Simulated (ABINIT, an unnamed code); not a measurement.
# MgS (F-43m): Bethe-Salpeter spectra with ABINIT, part 3 of 3

Aim: the absorption spectrum of MgS (F-43m) with electron-hole interaction, and what each part of the kernel does.

ABINIT 10.8.3.22 (patched build) and the unnamed code; LDA and many-body steps on it, plane waves. Known limits of the many-body steps: not at the basis limit; coarse k mesh; bindings not settled in the k mesh.

So far. Step 9 (Dielectric constant by perturbation theory): The field response gives a mean ε∞ of 4.19, which the model screening below takes as its input. Step 11 (Empty states on the mesh, 4×4×4 mesh, 22 bands): On this mesh the gap is 3.417 eV.

## 12. Shifted k mesh (4×4×4)

This step: Bethe-Salpeter equation on LDA with a scissors shift, plane waves, norm-conserving pseudopotentials.

Input file run.abi:

```
acell 3*1.0 Angstrom
rprim 
  -0.000000000000 2.833120046800 2.833120046800
  2.833120046800 -0.000000000000 2.833120046800
  2.833120046800 2.833120046800 -0.000000000000
ntypat 2
znucl 12 16
natom 2
typat 1 2
xred 
  0.000000000000 0.000000000000 0.000000000000
  0.750000000000 0.750000000000 0.750000000000
pp_dirpath "pseudos"
pseudos "Mg.upf, S.upf"
ecut 38
ngkpt 4 4 4
nshiftk 1
shiftk 0.11 0.21 0.31
kptopt 3
chksymbreak 0
istwfk *1
occopt 1
irdwfk 1
optdriver 99
bs_calctype 1
mbpt_sciss 1.737 eV
bs_loband 6
nband 12
bs_exchange_term 1
bs_coulomb_term 21
bs_coupling 0
bs_algorithm 2
bs_freq_mesh 0 11 0.1 eV
zcut 0.15 eV
ecuteps 3
ecutwfn 19
inclvkb 2
mdf_epsinf 4.19
irdden 1
bs_haydock_niter 300
bs_haydock_tol -0.02 0
indata_prefix "in"
outdata_prefix "out"
tmpdata_prefix "tmp"
```

The run is started by

```bash
$ abinit run.abi > log
```

Numbers of over 12 decimals in the logs are rounded to 6 here.

Log:

```text
.Version 10.8.3.22 of ABINIT. v10.8.2 released Aug 2026.

 Symmetries : space group F-4 3 m (#216); Bravais cF (face-center cubic)
[... echo of the input left out ...]
== DATASET  1 ==================================================================
-   mpi_nproc: 1, omp_nthreads: -1 (-1 if OMP is not activated)

--- !DatasetInfo
iteration_state: {dtset: 1, }
dimensions: {natom: 2, nkpt: 64, mband: 12, nsppol: 1, nspinor: 1, nspden: 1, mpw: 1243, }
cutoff_energies: {ecut:  19.0, pawecutdg:  -1.0, }
[...]
0.1000   4.6254   0.0031   3.8322   0.0014   4.2812   0.0023
   0.2000   4.6285   0.0063   3.8336   0.0027   4.2835   0.0046
[...]
0.8000   4.6925   0.0263   3.8613   0.0112   4.3305   0.0192
   0.9000   4.7112   0.0300   3.8693   0.0127   4.3441   0.0218

== END DATASET(S) ==============================================================
================================================================================

 -outvars: echo values of variables after computation  --------
           etotal      0.0000000000E+00
            nband          12
             nkpt          64
          spgroup         216
 [... the other variables as echoed above ...]

 Calculation completed.
```

Hardware: 1 MPI rank of Arm Neoverse V2, shared host.

This step gave:

```yaml
direct_gap_of_the_transition_levels: 5.154 eV
transitions_in_the_window: 768
coulomb_term_of_one_mesh_cell: 0.6842 eV
```

Mean over the three Cartesian directions of q; broadening 0.15 eV; transition window only. Limits: finite bands, cutoff and mesh; coarse k mesh; exciton not shown settled in the k mesh. Table of ε₂ by photon energy; read off at these points:

| photon energy (eV) | BSE | no electron-hole interaction | Kohn-Sham, no shift |
| --- | --- | --- | --- |
| 0.00 | 0 | 0 | 0 |
| 0.30 | 0.0069 | 0.0041 | 0.00937 |
| 0.60 | 0.014 | 0.00827 | 0.0191 |
| 0.90 | 0.0216 | 0.0126 | 0.0297 |
| 1.20 | 0.0299 | 0.0173 | 0.0417 |
| 1.50 | 0.0393 | 0.0223 | 0.0560 |
| 1.80 | 0.0504 | 0.0278 | 0.0741 |
| 2.10 | 0.0638 | 0.0341 | 0.0985 |
| 2.40 | 0.0807 | 0.0414 | 0.135 |
| 2.70 | 0.103 | 0.05 | 0.201 |
| 2.90 | 0.123 | 0.0568 | 0.291 |
| 3.20 | 0.164 | 0.0691 | 0.773 |
| 3.50 | 0.232 | 0.0851 | 2.05 |
| 3.80 | 0.370 | 0.107 | 0.838 |
| 4.10 | 0.779 | 0.141 | 0.737 |
| 4.40 | 3.29 | 0.200 | 1.48 |
| 4.50 | 4.45 | 0.233 | 2.25 |
| 4.70 | 3.00 | 0.347 | 4.05 |
| 5.00 | 1.40 | 1.08 | 6.00 |
| 5.30 | 2.32 | 1.77 | 9.22 |
| 5.60 | 9.52 | 0.746 | 9.10 |
| 5.90 | 12.5 | 0.809 | 8.55 |
| 6.20 | 9.34 | 1.92 | 6.60 |
| 6.50 | 6.43 | 4.49 | 6.35 |
| 6.80 | 5.05 | 6.71 | 6.26 |
| 7.10 | 5.33 | 9.30 | 5.99 |
| 7.40 | 4.26 | 8.56 | 6.02 |
| 7.70 | 4.71 | 8.63 | 7.70 |
| 8.00 | 4.75 | 6.60 | 7.16 |
| 8.20 | 4.01 | 6.49 | 6.66 |
| 8.50 | 3.39 | 6.19 | 4.26 |
| 8.80 | 4.66 | 6.22 | 4.01 |
| 9.00 | 5.36 | 5.66 | 3.40 |
| 9.10 | 5.25 | 5.88 | 3.54 |
| 9.40 | 4.88 | 7.66 | 3.41 |
| 9.70 | 3.74 | 7.22 | 2.86 |
| 10.00 | 3.44 | 6.08 | 2.23 |
| 10.30 | 3.22 | 4.14 | 1.52 |
| 10.60 | 3.55 | 3.84 | 1.50 |
| 10.90 | 3.41 | 3.58 | 0.907 |

## 13. Empty states on the mesh, 6×6×6 mesh, 22 bands

This step: DFT, LDA, plane waves, norm-conserving pseudopotentials.

Input file run.abi:

```
acell 3*1.0 Angstrom
rprim 
  -0.000000000000 2.833120046800 2.833120046800
  2.833120046800 -0.000000000000 2.833120046800
  2.833120046800 2.833120046800 -0.000000000000
ntypat 2
znucl 12 16
natom 2
typat 1 2
xred 
  0.000000000000 0.000000000000 0.000000000000
  0.750000000000 0.750000000000 0.750000000000
pp_dirpath "pseudos"
pseudos "Mg.upf, S.upf"
ecut 38
ngkpt 6 6 6
nshiftk 1
shiftk 0.11 0.21 0.31
kptopt 3
chksymbreak 0
iscf -2
irdden 1
istwfk *1
nband 22
nbdbuf 4
tolwfr 1e-09
nstep 60
prtvol 0
indata_prefix "in"
outdata_prefix "out"
tmpdata_prefix "tmp"
```

The run is started by

```bash
$ abinit run.abi > log
```

Log:

```text
.Version 10.8.3.22 of ABINIT. v10.8.2 released Aug 2026.

 Symmetries : space group F-4 3 m (#216); Bravais cF (face-center cubic)
[... echo of the input left out ...]
== DATASET  1 ==================================================================
-   mpi_nproc: 1, omp_nthreads: -1 (-1 if OMP is not activated)

--- !DatasetInfo
iteration_state: {dtset: 1, }
dimensions: {natom: 2, nkpt: 216, mband: 22, nsppol: 1, nspinor: 1, nspden: 1, mpw: 3467, }
cutoff_energies: {ecut:  38.0, pawecutdg:  -1.0, }
[...]
-2.63992   -1.44285   -1.44285   -1.44285   -0.36505    0.04428    0.04724    0.04770
   0.16830    0.33047    0.33332    0.33377    0.43493    0.44077    0.53944    0.55119
   0.55232    0.55769    0.68245    0.91117    0.91399    0.92534
 prteigrs : prtvol=0 or 1, do not print more k-points.

== END DATASET(S) ==============================================================
================================================================================

 -outvars: echo values of variables after computation  --------
            nband          22
             nkpt         216
          spgroup         216
 [... the other variables as echoed above ...]

 Calculation completed.
```

Numbers from this step:

- gap: 3.282 eV
- k of the valence top: 0.0183, 0.035, 0.0517
- k of the conduction bottom: 0.0183, 0.035, 0.0517
- least direct gap: 3.282 eV
- k points computed: 216
- lowest point of the top converged band, above the valence top: 13.88 eV

On this mesh the gap is 3.282 eV.

## 14. Denser, shifted k mesh (6×6×6)

This step: Bethe-Salpeter equation on LDA with a scissors shift, plane waves, norm-conserving pseudopotentials.

run.abi: that of step 13 with these lines changed.

```diff
@@ -20,10 +20,23 @@
 chksymbreak 0
-iscf -2
+istwfk *1
+occopt 1
+irdwfk 1
+optdriver 99
+bs_calctype 1
+mbpt_sciss 1.737 eV
+bs_loband 6
+nband 12
+bs_exchange_term 1
+bs_coulomb_term 21
+bs_coupling 0
+bs_algorithm 2
+bs_freq_mesh 0 11 0.1 eV
+zcut 0.15 eV
+ecuteps 3
+ecutwfn 19
+inclvkb 2
+mdf_epsinf 4.19
 irdden 1
-istwfk *1
-nband 22
-nbdbuf 4
-tolwfr 1e-09
-nstep 60
-prtvol 0
+bs_haydock_niter 300
+bs_haydock_tol -0.02 0
 indata_prefix "in"
```

The run is started by

```bash
$ abinit run.abi > log
```

Log:

```text
.Version 10.8.3.22 of ABINIT. v10.8.2 released Aug 2026.

 Symmetries : space group F-4 3 m (#216); Bravais cF (face-center cubic)
[... echo of the input left out ...]
== DATASET  1 ==================================================================
-   mpi_nproc: 1, omp_nthreads: -1 (-1 if OMP is not activated)

--- !DatasetInfo
iteration_state: {dtset: 1, }
dimensions: {natom: 2, nkpt: 216, mband: 12, nsppol: 1, nspinor: 1, nspden: 1, mpw: 1243, }
cutoff_energies: {ecut:  19.0, pawecutdg:  -1.0, }
[...]
0.1000   4.4542   0.0028   3.7136   0.0013   4.1241   0.0021
   0.2000   4.4569   0.0056   3.7149   0.0025   4.1262   0.0041
[...]
0.8000   4.5141   0.0234   3.7404   0.0103   4.1682   0.0171
   0.9000   4.5307   0.0267   3.7477   0.0117   4.1803   0.0194

== END DATASET(S) ==============================================================
================================================================================

 -outvars: echo values of variables after computation  --------
           etotal      0.0000000000E+00
            nband          12
             nkpt         216
          spgroup         216
 [... the other variables as echoed above ...]

 Calculation completed.
```

Numbers from this step:

- direct gap of the transition levels: 5.018 eV
- transitions in the window: 2592
- Coulomb term of one mesh cell: 0.4561 eV

## 15. Screening cutoff above the file's

run.abi: that of step 14 with these lines changed.

```diff
@@ -15,6 +15,6 @@
 ecut 38
-ngkpt 6 6 6
+ngkpt 4 4 4
 nshiftk 1
-shiftk 0.11 0.21 0.31
-kptopt 3
+shiftk 0 0 0
+kptopt 1
 chksymbreak 0
@@ -27,16 +27,13 @@
 bs_loband 6
-nband 12
+nband 10
 bs_exchange_term 1
-bs_coulomb_term 21
+bs_coulomb_term 11
 bs_coupling 0
-bs_algorithm 2
-bs_freq_mesh 0 11 0.1 eV
+bs_algorithm 1
+bs_freq_mesh 0 8 0.05 eV
 zcut 0.15 eV
-ecuteps 3
+ecuteps 10.8
 ecutwfn 19
 inclvkb 2
-mdf_epsinf 4.19
-irdden 1
-bs_haydock_niter 300
-bs_haydock_tol -0.02 0
+irdscr 1
 indata_prefix "in"
```

The run is started by

```bash
$ abinit run.abi > log
```

Log:

```text
.Version 10.8.3.22 of ABINIT. v10.8.2 released Aug 2026.

 Symmetries : space group F-4 3 m (#216); Bravais cF (face-center cubic)
[... echo of the input left out ...]
== DATASET  1 ==================================================================
-   mpi_nproc: 1, omp_nthreads: -1 (-1 if OMP is not activated)

--- !DatasetInfo
iteration_state: {dtset: 1, }
dimensions: {natom: 2, nkpt: 8, mband: 10, nsppol: 1, nspinor: 1, nspden: 1, mpw: 1243, }
cutoff_energies: {ecut:  19.0, pawecutdg:  -1.0, }
electrons: {nelect:   1.60000000E+01, charge:   0.00000000E+00, occopt:   1.00000000E+00, tsmear:   1.00000000E-02, }

 Exciton: Calculation of dielectric properties by solving the Bethe-Salpeter equation
 in frequency domain and reciprocal space on a transitions basis set.
 Based on a program developed by L. Reining, V. Olevano, F. Sottile,
 S. Albrecht, and G. Onida. Incorporated in ABINIT by M. Giantomassi.

.Using double precision arithmetic ; gwpc =  8

[... cell and pseudopotentials left out ...]
--------------------------------------------------------------------------------

 ==== K-mesh for the wavefunctions ====
 Number of points in the irreducible wedge :     8
[... list of points left out ...]
 Together with 24 symmetry operations and time-reversal symmetry
 yields    64 points in the full Brillouin Zone.

 ==== Q-mesh for the screening function ====
 Number of points in the irreducible wedge :     8
[... list of points left out ...]
 Together with 24 symmetry operations and time-reversal symmetry
 yields    64 points in the full Brillouin Zone.

 vcoul_init : cutoff-mode = AUXILIARY_FUNCTION
 q-points for optical limit:   1
     1)      0.000010    0.000020    0.000030
 setmesh: FFT mesh size selected  =    24x   24x   24
[...]
q = (  0.852087  0.852087  0.000000) [r.l.u.]
 Number of electrons calculated from density =   15.9570; Expected =   16.0000
 average of density, n =  0.051991
 r_s =    1.6621
 omega_plasma =   21.9948 [eV]

. Writing resonant excitonic Hamiltonian on file out_BSR; file size=   0.00 [Gb].
 Direct diagonalization of the resonant excitonic Hamiltonian, Matrix size= 384
. Using LAPACK sequential version.
 Excitonic eigenvalues in eV up to n=   32
   4.24585   4.24747   4.24856   5.71358   5.73051   5.73578   5.77784   5.81296
   5.81521   5.84125   5.84433   5.86562   5.96813   5.97410   5.97511   5.98691
   5.98758   5.98847   5.99210   5.99240   5.99745   5.99848   6.03248   6.03334
   6.03424   6.28627   6.28844   6.29998   6.30207   6.30353   6.30395   6.30692

 First excitonic eigenvalue=    4.25 [eV]
 Last  excitonic eigenvalue=   11.77 [eV]

 GW  direct gap       4.90  0.00 [eV]
 EXC direct gap       4.25  0.00 [eV]
 EXC binding energy   0.66  0.00 [eV]

 Excitonic eigenvalues up to the GW energy gap [eV]
  1 (  4.25  0.00)
  2 (  4.25  0.00)
  3 (  4.25  0.00)

 Macroscopic dielectric function:
 omega [eV] <KS_RPA_nlf>  <GW_RPA_nlf>  <BSE>
   0.0000   4.2504   0.0000   3.4737   0.0000   3.8852   0.0000
   0.0500   4.2507   0.0018   3.4738   0.0007   3.8854   0.0012
   0.1000   4.2516   0.0036   3.4741   0.0014   3.8860   0.0024
[...]
0.4000   4.2694   0.0144   3.4813   0.0057   3.8981   0.0097
   0.4500   4.2745   0.0163   3.4833   0.0065   3.9015   0.0110

 Writing KS-RPA macroscopic dielectric function without local fields to file: out_RPA_NLF_MDF
 Writing GW-RPA macroscopic dielectric function without local fields to file: out_GW_NLF_MDF
 Writing EXC Macroscopic dielectric function to file: out_EXC_MDF

== END DATASET(S) ==============================================================
================================================================================

 -outvars: echo values of variables after computation  --------
           etotal      0.0000000000E+00
            nband          10
             nkpt           8
          spgroup         216
 [... the other variables as echoed above ...]

 Calculation completed.
```

The run ended normally, though the input holds a fault or crude settings.

The fault put into this input: screening cutoff above the file's.

## 16. The runs together

| run | mesh | transitions | broadening (eV) | direct gap (eV) | lowest state (eV) | binding (eV) | mesh cell's term (eV) | tallest peak (eV) | height |
| --- | --- | --- | --- | --- | --- | --- | --- | --- | --- |
| excitons | 4×4×4 | 768 | 0.15 | 4.902 | 4.243 | 0.659 | 0.657 | 5.70 | 21.4 |
| triplet (no exchange term) | 4×4×4 | 384 | 0.15 | 4.902 | 4.217 | 0.685 | 0.657 | - | - |
| beyond Tamm-Dancoff | 4×4×4 | 384 | 0.15 | 4.902 | 4.250 | 0.652 | 0.657 | 5.75 | 19.7 |
| RPA with local fields (no direct term) | 4×4×4 | 768 | 0.15 | 4.902 | - | - | - | 7.50 | 12.5 |
| model screening | 4×4×4 | 768 | 0.15 | 4.902 | - | - | 0.684 | 5.80 | 19.1 |
| shifted k mesh (4×4×4) | 4×4×4 | 768 | 0.15 | 5.154 | - | - | 0.684 | 5.90 | 12.5 |
| denser, shifted k mesh (6×6×6) | 6×6×6 | 2592 | 0.15 | 5.018 | - | - | 0.456 | 6.30 | 11.6 |

## 17. Results

| Property | Result |
| --- | --- |
| excitons | lowest state 4.243 eV (not settled in the k mesh) |
| triplet (no exchange term) | lowest state 4.217 eV (not settled in the k mesh) |
| beyond Tamm-Dancoff | lowest state 4.250 eV (not settled in the k mesh) |
| RPA with local fields (no direct term) | tallest peak 7.5 eV |
| model screening | tallest peak 5.8 eV |
| shifted k mesh (4×4×4) | tallest peak 5.9 eV |
| denser, shifted k mesh (6×6×6) | tallest peak 6.3 eV |

**Reading.** On the 4×4×4 mesh the lowest exciton lies at 4.243 eV, 0.659 eV below the direct gap; one cell of the mesh carries a screened Coulomb term of 0.66 eV, so this binding is not shown settled. Triplet (no exchange term), against «excitons (4×4×4)»: the lowest state moves by −0.026 eV (keys changed: nband, bs_exchange_term and bs_freq_mesh). Triplets are dark. Beyond Tamm-Dancoff, against «excitons (4×4×4)»: the lowest state moves by +0.007 eV (keys changed: nband, bs_coupling and bs_freq_mesh). RPA with local fields (no direct term), against «excitons (4×4×4)»: the tallest peak goes from 5.70 eV to 7.50 eV (keys changed: bs_coulomb_term, bs_algorithm, bs_haydock_niter and bs_haydock_tol). Model screening, against «excitons (4×4×4)»: the tallest peak goes from 5.70 eV to 5.80 eV (keys changed: bs_coulomb_term, bs_algorithm, irdscr, mdf_epsinf, irdden, bs_haydock_niter and bs_haydock_tol). Shifted k mesh (4×4×4), against «model screening (4×4×4)»: the tallest peak goes from 5.80 eV to 5.90 eV (keys changed: shiftk, kptopt and ecuteps). Denser, shifted k mesh (6×6×6), against «shifted k mesh (4×4×4)»: the tallest peak goes from 5.90 eV to 6.30 eV (keys changed: ngkpt). For «beyond Tamm-Dancoff» the program prints the energy to 0.01 eV alone, so further digits and smaller shifts mean nothing. A rigid shift treats all transitions alike. In the G0W0 table the openings from the upper filled bands to the empty bands at the same k run from +1.74 to +2.31 eV (median +2.31), where the shift is +1.74 eV, so peaks stand off by such differences. Lines within a few meV of each other can be one level split by numerical noise, or distinct levels. Screening is static and electronic alone, and only transitions inside the band window count. The 4×4×4 mesh is coarse for this cell, which bears on the long-range parts of exchange and screening.

[Paths, hosts, dates, memory and timing lines, banners, echoed tables and standing remarks are left out of the program output.]

[Logs are printed without paths, hosts, clocks, repeated set-up lines and the standing remarks that a program may print on its own settings, such as how far it seeks lower states.]

[Runs of the session that timed out or met a known fault of the program may be left out.]

[Hosts, paths, dates, database ids (printed as entryN), source tags and the programs' standing remarks are cut or masked in the printed files.]

[G0W0 gaps are taken among the corrected bands and points alone; a level outside them can change the order at an edge.]

[Where the unnamed code stands beside ABINIT at settings called matched, ABINIT's density can come from a denser mesh and the files from another edition; pairs whose starting gaps differed by over 0.03 eV were left out, so agreement reads better than it is.]
